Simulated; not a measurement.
# MgO (Fm-3m): F_O, q = +1, part 2 of 2

How does the lattice of MgO (Fm-3m) respond to F_O at charge +1, and which states lie at the filling edge? The model is a cell of 54 host atoms with 1 O taken out and 1 F put in.

Plane-wave PAW DFT, r2SCAN; relaxation and single points of a defect supercell at fixed charge in a uniform background.

So far: Starting point; Relaxation, r2SCAN.

## Step 3: Levels and charges at this geometry

Level of this step: plane-wave PAW DFT, r2SCAN; single point of a charged defect supercell on the structure relaxed with r2SCAN; PAW set soft_1.

The relaxed structure is kept and the sampling changed to a 2×2×2 shifted mesh. This run also reports how far each state near the gap is spread.

The sampling is now a 2×2×2 shifted mesh.

Contents of qp1.point/input.yaml:

```yaml
crystal:
  checkpoint: "../qp1.relax.run"
  host: checkpoint
total_charge: 1
basis:
  ecutwfc: 500
  xc_grid: 2
hamiltonian:
  xc: r2scan
  pseudopotentials: { kind: paw, paw: { folder: soft_1 } }
kpoints:
  mp_grid: { grid: [2, 2, 2], shift: [0.5, 0.5, 0.5] }
scf:
  occupations: { method: fermi_dirac, width: 0.01 }
  max_iter: 60
output:
  forces: true
  eigenvalues: true
  charged_corrections:
    epsilon: 3.24
    static_epsilon: 10.37
    defect_position: [0.5, 0.5, 0.5]
  eigenstates: { localisation: true }
  populations: true
  band_densities: [{ bands: [v1, v1] }, { bands: [c1, c1] }]
  write_density: true
  write_potential: true
  volumetric_format: npy
checkpoint:
  read: "../qp1.relax.run"
  write: "../qp1.point.run"
  compress: false
  write_wavefunctions: false
  write_every: 100000
```

Launch:

```
> dft run input.yaml --threads 4 --pin off --max-ram 7536MiB --backend cpu --events-out ev --progress --plain --runs-dir out
```

Numbers of over 12 decimals in the logs are rounded to 6 here.

The program printed:

```text
[...]
Warning: at least one further symmetry operation maps every atom of the structure, as the run holds it, onto an atom to within 1.23e-5 (fractional), and is not used: to satisfy it, and what else the atoms miss by up to 2.00e-5, twice [...]
crystal.checkpoint: the structure is that of <dir>, a `relax` run, at its step 5: its result, under r2scan at a charge of 1 e; 54 atoms read, 0 with a starting moment; crystal.structure_sha256 for this input is
[...]
Crystal: 54 atoms, lattice volume = 502.776 Å³
Basis set: ecut = 500 eV, 12675 PW (Γ), exchange–correlation on 144×144×144 points (8 copies of the dense FFT grid, shifted against one another)
Bands: 270, of which v1, the nominal top of the filled ones, is band 216 counted from 1 (215 counted from 0)
Symmetry: 1 space group operations
[...]
k-points: 4 of 8 (time reversal used)
[...]
SCF iter   6: F=-67706.168754 eV  HF=-67706.168754 eV  |F-HF|=2.37e-8  |Δ(HF+E_count)|=   2.52e-7  Δρ=4.68e-6  dr2=5.31e-8  dr2_τ=9.13e-9  ethr=2.31e-11  ⟨swp⟩=9.2  Hψ=7256  notcnv=0
SCF 1 converged in 6 iterations: F = -67706.168754 eV  dr2 = 5.31e-8
[...]
SCF converged after 6 iterations
Free energy (F): -67706.168754 eV
[...]
Internal energy: -67706.168754 eV  (E = F + TS)
E sigma→0 (E₀):  -67706.168754 eV
Fermi energy:    10.631866 eV
[...]
--- Forces (eV/Å), atoms counted from 1 ---
  atom   1  Mg    -0.00011670     0.00006621    -0.00009540
  atom   2  O     -0.00099163    -0.00070535    -0.00066752
  [... 7 atoms left out ...]
  atom  10  O     -0.00006056    -0.00497879    -0.00549755
  [... 5 atoms left out ...]
  atom  16  O      0.00083437    -0.00087008     0.00003178
  [... 11 atoms left out ...]
  atom  28  F      0.00011380     0.00049446     0.00019606
  atom  29  Mg     0.00368716     0.00378755     0.01208931
  [... 3 atoms left out ...]
  atom  33  Mg     0.00363383     0.01276095     0.00384992
  atom  34  O      0.00560847    -0.00027206     0.00568076
  atom  35  Mg    -0.01249201    -0.00374587    -0.00410399
  [... 9 atoms left out ...]
  atom  45  Mg     0.01192017     0.00377896     0.00381559
  [... 1 atom left out ...]
  atom  47  Mg    -0.00413703    -0.01193911    -0.00417016
  [... 3 atoms left out ...]
  atom  51  Mg    -0.00415848    -0.00352499    -0.01258144
  [... 3 atoms left out ...]
  max |Σ_I F_I| component: 9.94e-3 eV/Å
--- Charged-cell corrections in eV (Makov–Payne, q = +1.000 e, ε = 3.240 of the electrons, 10.370 with the ions) ---
[...]
E_corr1          = +0.807157  (monopole, q²α_M/2εL)
  F Makov-Payne    = n/a  (the rows are of the electrons' constant alone; dft place-levels tells what screens the charge)
[...]
--- Band table (eV) ---
[...]
[... further k-points left out ...]
--- Löwdin populations: 54 sites ---
  site symbol       q [e]
     0     Mg      8.4277
     1      O      7.4193
  [... 7 atoms left out ...]
     9      O      7.4180
  [... 5 atoms left out ...]
    15      O      7.4180
  [... 11 atoms left out ...]
    27      F      7.7624
    28     Mg      8.4265
  [... 3 atoms left out ...]
    32     Mg      8.4265
    33      O      7.4180
    34     Mg      8.4265
  [... 9 atoms left out ...]
    44     Mg      8.4265
  [... 1 atom left out ...]
    46     Mg      8.4265
  [... 3 atoms left out ...]
    50     Mg      8.4265
  [... 3 atoms left out ...]
  spilling = 0.008407 (of n_electrons = 432.000000)
--- Band densities, each state counted as filled ---
  window                                       electrons  max residual (eV)  cut levels
  bands: [v1, v1]                               2.000000             3.4e-9           1
  bands: [c1, c1]                               2.000000             7.5e-5           0
```

Elapsed: 59 s, on 4 threads of Arm Neoverse V1, shared host; peak memory 3.4 GiB.

Under r2SCAN at a 2×2×2 shifted mesh the largest force component on this structure is 0.01 eV/Å.

States next to the filling edge at the first k-point, on the run's own zero (eigenstates.tsv). The participation number counts the atoms that a state is spread over, of 54; bands count from 0.

```
spin  band  energy (eV)  occupation  participation  largest share on  share
both   210        7.186        2.00           22.6                O4   0.08
both   211        7.243        2.00           27.8                O2   0.06
both   212        7.346        2.00           27.3               O54   0.05
both   213        7.346        2.00           27.3               O54   0.05
both   214        7.628        2.00           27.9                O8   0.05
both   215        7.628        2.00           27.9               O20   0.05
both   216       13.628        0.00           49.1               F28   0.05
both   217       15.513        0.00           39.5               F28   0.09
both   218       16.043        0.00           44.1               F28   0.08
both   219       16.443        0.00           50.6               O22   0.03
both   220       16.443        0.00           50.6               O26   0.03
```

Under r2SCAN at the first k-point of a 2×2×2 shifted mesh, the highest filled state is spread over 28 of 54 atoms, and the lowest empty one, 6.00 eV above it, is spread over 49 of 54 atoms.

Löwdin populations of the atoms near the centre, and their excess over far atoms of the same element, which can also hold differences between inequivalent host sites (the log counts sites from 0):

```
atom  distance from the centre (Å)  electrons  excess
 F28                          0.00      7.762       -
Mg33                          2.20      8.426  -0.008
Mg35                          2.20      8.426  -0.008
Mg51                          2.20      8.426  -0.008
Mg29                          2.20      8.426  -0.008
Mg45                          2.21      8.426  -0.008
Mg47                          2.21      8.426  -0.008
 O16                          2.94      7.418  -0.004
```

Smooth density of the highest filled band in the ac plane at fractional y = 0.500, through the centre, with atoms of O and F within 0.45 Å of it.

Ten steps, logarithmic in the rise over the least value, from '0' (0.00 × 1e-2 Å⁻³) to '9' (8.11 × 1e-2 Å⁻³), each cell a mean:
```
0121100001110000012320000
1244310002442000024553100
0357742002576310024786310
0258974101478752013699631
0136885200247873101479852
0013565310012564200146753
0001233210000233100013442
0000011110000011000000111
0122100000000000012210000
0245410000000000013542000
0257730000011000013685100
0137852000012100002587410
0014885200001210000268630
0002565310000000000136641
0000233210000000000013331
0000011100000000001000110
1232100001210000012210000
1455410012442100023543100
1468742002576320014686410
0268974101478752013698630
0136996300146873101478741
0013576310002554100245542
0001244310000132100012321
0000011100000000000000110
```
Columns run along a (8.9 Å), rows up along c (8.9 Å). Atoms in or near the plane, at fractional coordinates: O at (0.17, 0.17), O at (0.17, 0.50), O at (0.17, 0.83), O at (0.50, 0.17), F at (0.50, 0.50), O at (0.50, 0.83), O at (0.83, 0.17), O at (0.83, 0.50), O at (0.83, 0.83).

Smooth density of the lowest empty band in the ac plane at fractional y = 0.500, through the centre, with atoms of O and F within 0.45 Å of it.

Ten steps, logarithmic in the rise over the least value, from '0' (0.00 Å⁻³) to '9' (0.12 Å⁻³), each cell a mean:
```
3222222222223343321012333
3211012221012233310110233
2135520220255313311464113
2126872121268621220477402
2215885123158850221167511
2211564134324640122114410
2221011245543110122210001
2222223455555433222222222
2100234555445554320012333
3102124554222455420211233
3135642454167535532664134
3236873355279944542687423
4324785245448953553377523
3331353145543533554234312
3332100134554334555420002
2333221223455555554332112
2111222221123455542112222
1012112220133244431331122
2036521220267513322685112
2036751122168841221687402
2214663023136650121266512
3321342023322320122113312
3332000123333211222211122
3332221223334332222222233
```
Columns run along a (8.9 Å), rows up along c (8.9 Å). Atoms in or near the plane, at fractional coordinates: O at (0.17, 0.17), O at (0.17, 0.50), O at (0.17, 0.83), O at (0.50, 0.17), F at (0.50, 0.50), O at (0.50, 0.83), O at (0.83, 0.17), O at (0.83, 0.50), O at (0.83, 0.83).

Valence density in the ac plane at fractional y = 0.500, through the centre, with atoms of O and F within 0.45 Å of it. It is the smooth field of the valence electrons, not physical close to the nuclei.

Ten steps, logarithmic in the rise over the least value, from '0' (0 e/Å³) to '9' (11 e/Å³), each cell a mean:
```
0122100001221000012221000
1244420002444310013453200
1357752102577631024676420
0258975202478852113688631
0146886311368863102578752
0024665310135663100246642
0001233210012332100023331
0000111100000111000001111
0122100000111000012221000
1245421001354200023553100
1357753102578630024676410
0258975201489962014688631
0136886310269973102578742
0013565310035653100256642
0001233210001332000023331
0000011100000000000001111
1122100001222100012221000
1345421002455310023553200
1367752102577631024687420
1258974201479862113688631
0146885310368863102578742
0024665310135653100246642
0001233210012332100023321
0000011100000111000001110
```
Columns run along a (8.9 Å), rows up along c (8.9 Å). Atoms in or near the plane, at fractional coordinates: O at (0.17, 0.17), O at (0.17, 0.50), O at (0.17, 0.83), O at (0.50, 0.17), F at (0.50, 0.50), O at (0.50, 0.83), O at (0.83, 0.17), O at (0.83, 0.50), O at (0.83, 0.83).

From the caveats of place-levels on the r2SCAN run of this state at a 2×2×2 shifted mesh, each cut to its opening words:

- charge +1: it parts from the run at its places by a charge that spreads by about 2.1 Å along one vector (1.3 Å or more is wide), by its potential at epsilon 3.24, taken [...]
- charge +1: its alignment with the host at atomic sites is doubtful: the cell is too small to show whether the defect's potential has decayed: take a larger one

## Step 4: Results

* charge: +1
* total moment: none, the run has no spin polarisation
* energy gained in the first finished relaxation of this state as set up: 1.51 eV, from the randomly displaced start
* largest displacement from the ideal sites: 0.10 Å
* neighbours of F28: Mg 2.20, Mg 2.20, Mg 2.20, Mg 2.20, Mg 2.20, Mg 2.20 Å
* move of F28 off its site: 0.00 Å
* highest filled state at the first k-point: spread over 28 of 54 atoms
* lowest empty state at the first k-point: 6.00 eV above it, spread over 49 of 54 atoms

What this shows: At charge +1 the cell relaxes by 1.51 eV from its start (a figure that depends in part on that start) in its first finished relaxation; after the last one (r2SCAN) atoms stand up to 0.10 Å from the ideal sites; at the first k-point the highest filled state is spread over 28 of 54 atoms and the lowest empty one lies 6.00 eV above it. place-levels (r2SCAN) holds charge +1 at 0 μB, and puts (+1/0) at 5.72 eV (with band filling) (no change of the lowest state) above the valence top, with a gap of 5.68 eV. The energy fell by 1.507 eV from the randomly displaced start; against the sites as typed, Mg33 ends farthest off, by 0.10 Å, once the mean shift is taken out. Against a neutral run at the same places, place-levels reads the difference in charge as wide (2.07 Å where it is widest against the cell, wide from 1.26 Å); the carrier so read can be that of either run. Limits: the images are only 8.9 Å apart; r2SCAN makes the gap too small and tends to spread out bound carriers.

[Logs are printed without paths, hosts, clocks, repeated set-up lines and the standing remarks that a program may print on its own settings, such as how far it seeks lower states.]

[Hosts, paths, dates, database ids (printed as entryN), source tags and the programs' standing remarks are cut or masked in the printed files.]

[A defect's name tells the site on which it was built; relaxed atoms can leave that site.]

[For some hosts the program warned that the k-mesh of the response run may be too coarse for force constants and the static dielectric constant; such warnings are not shown here.]
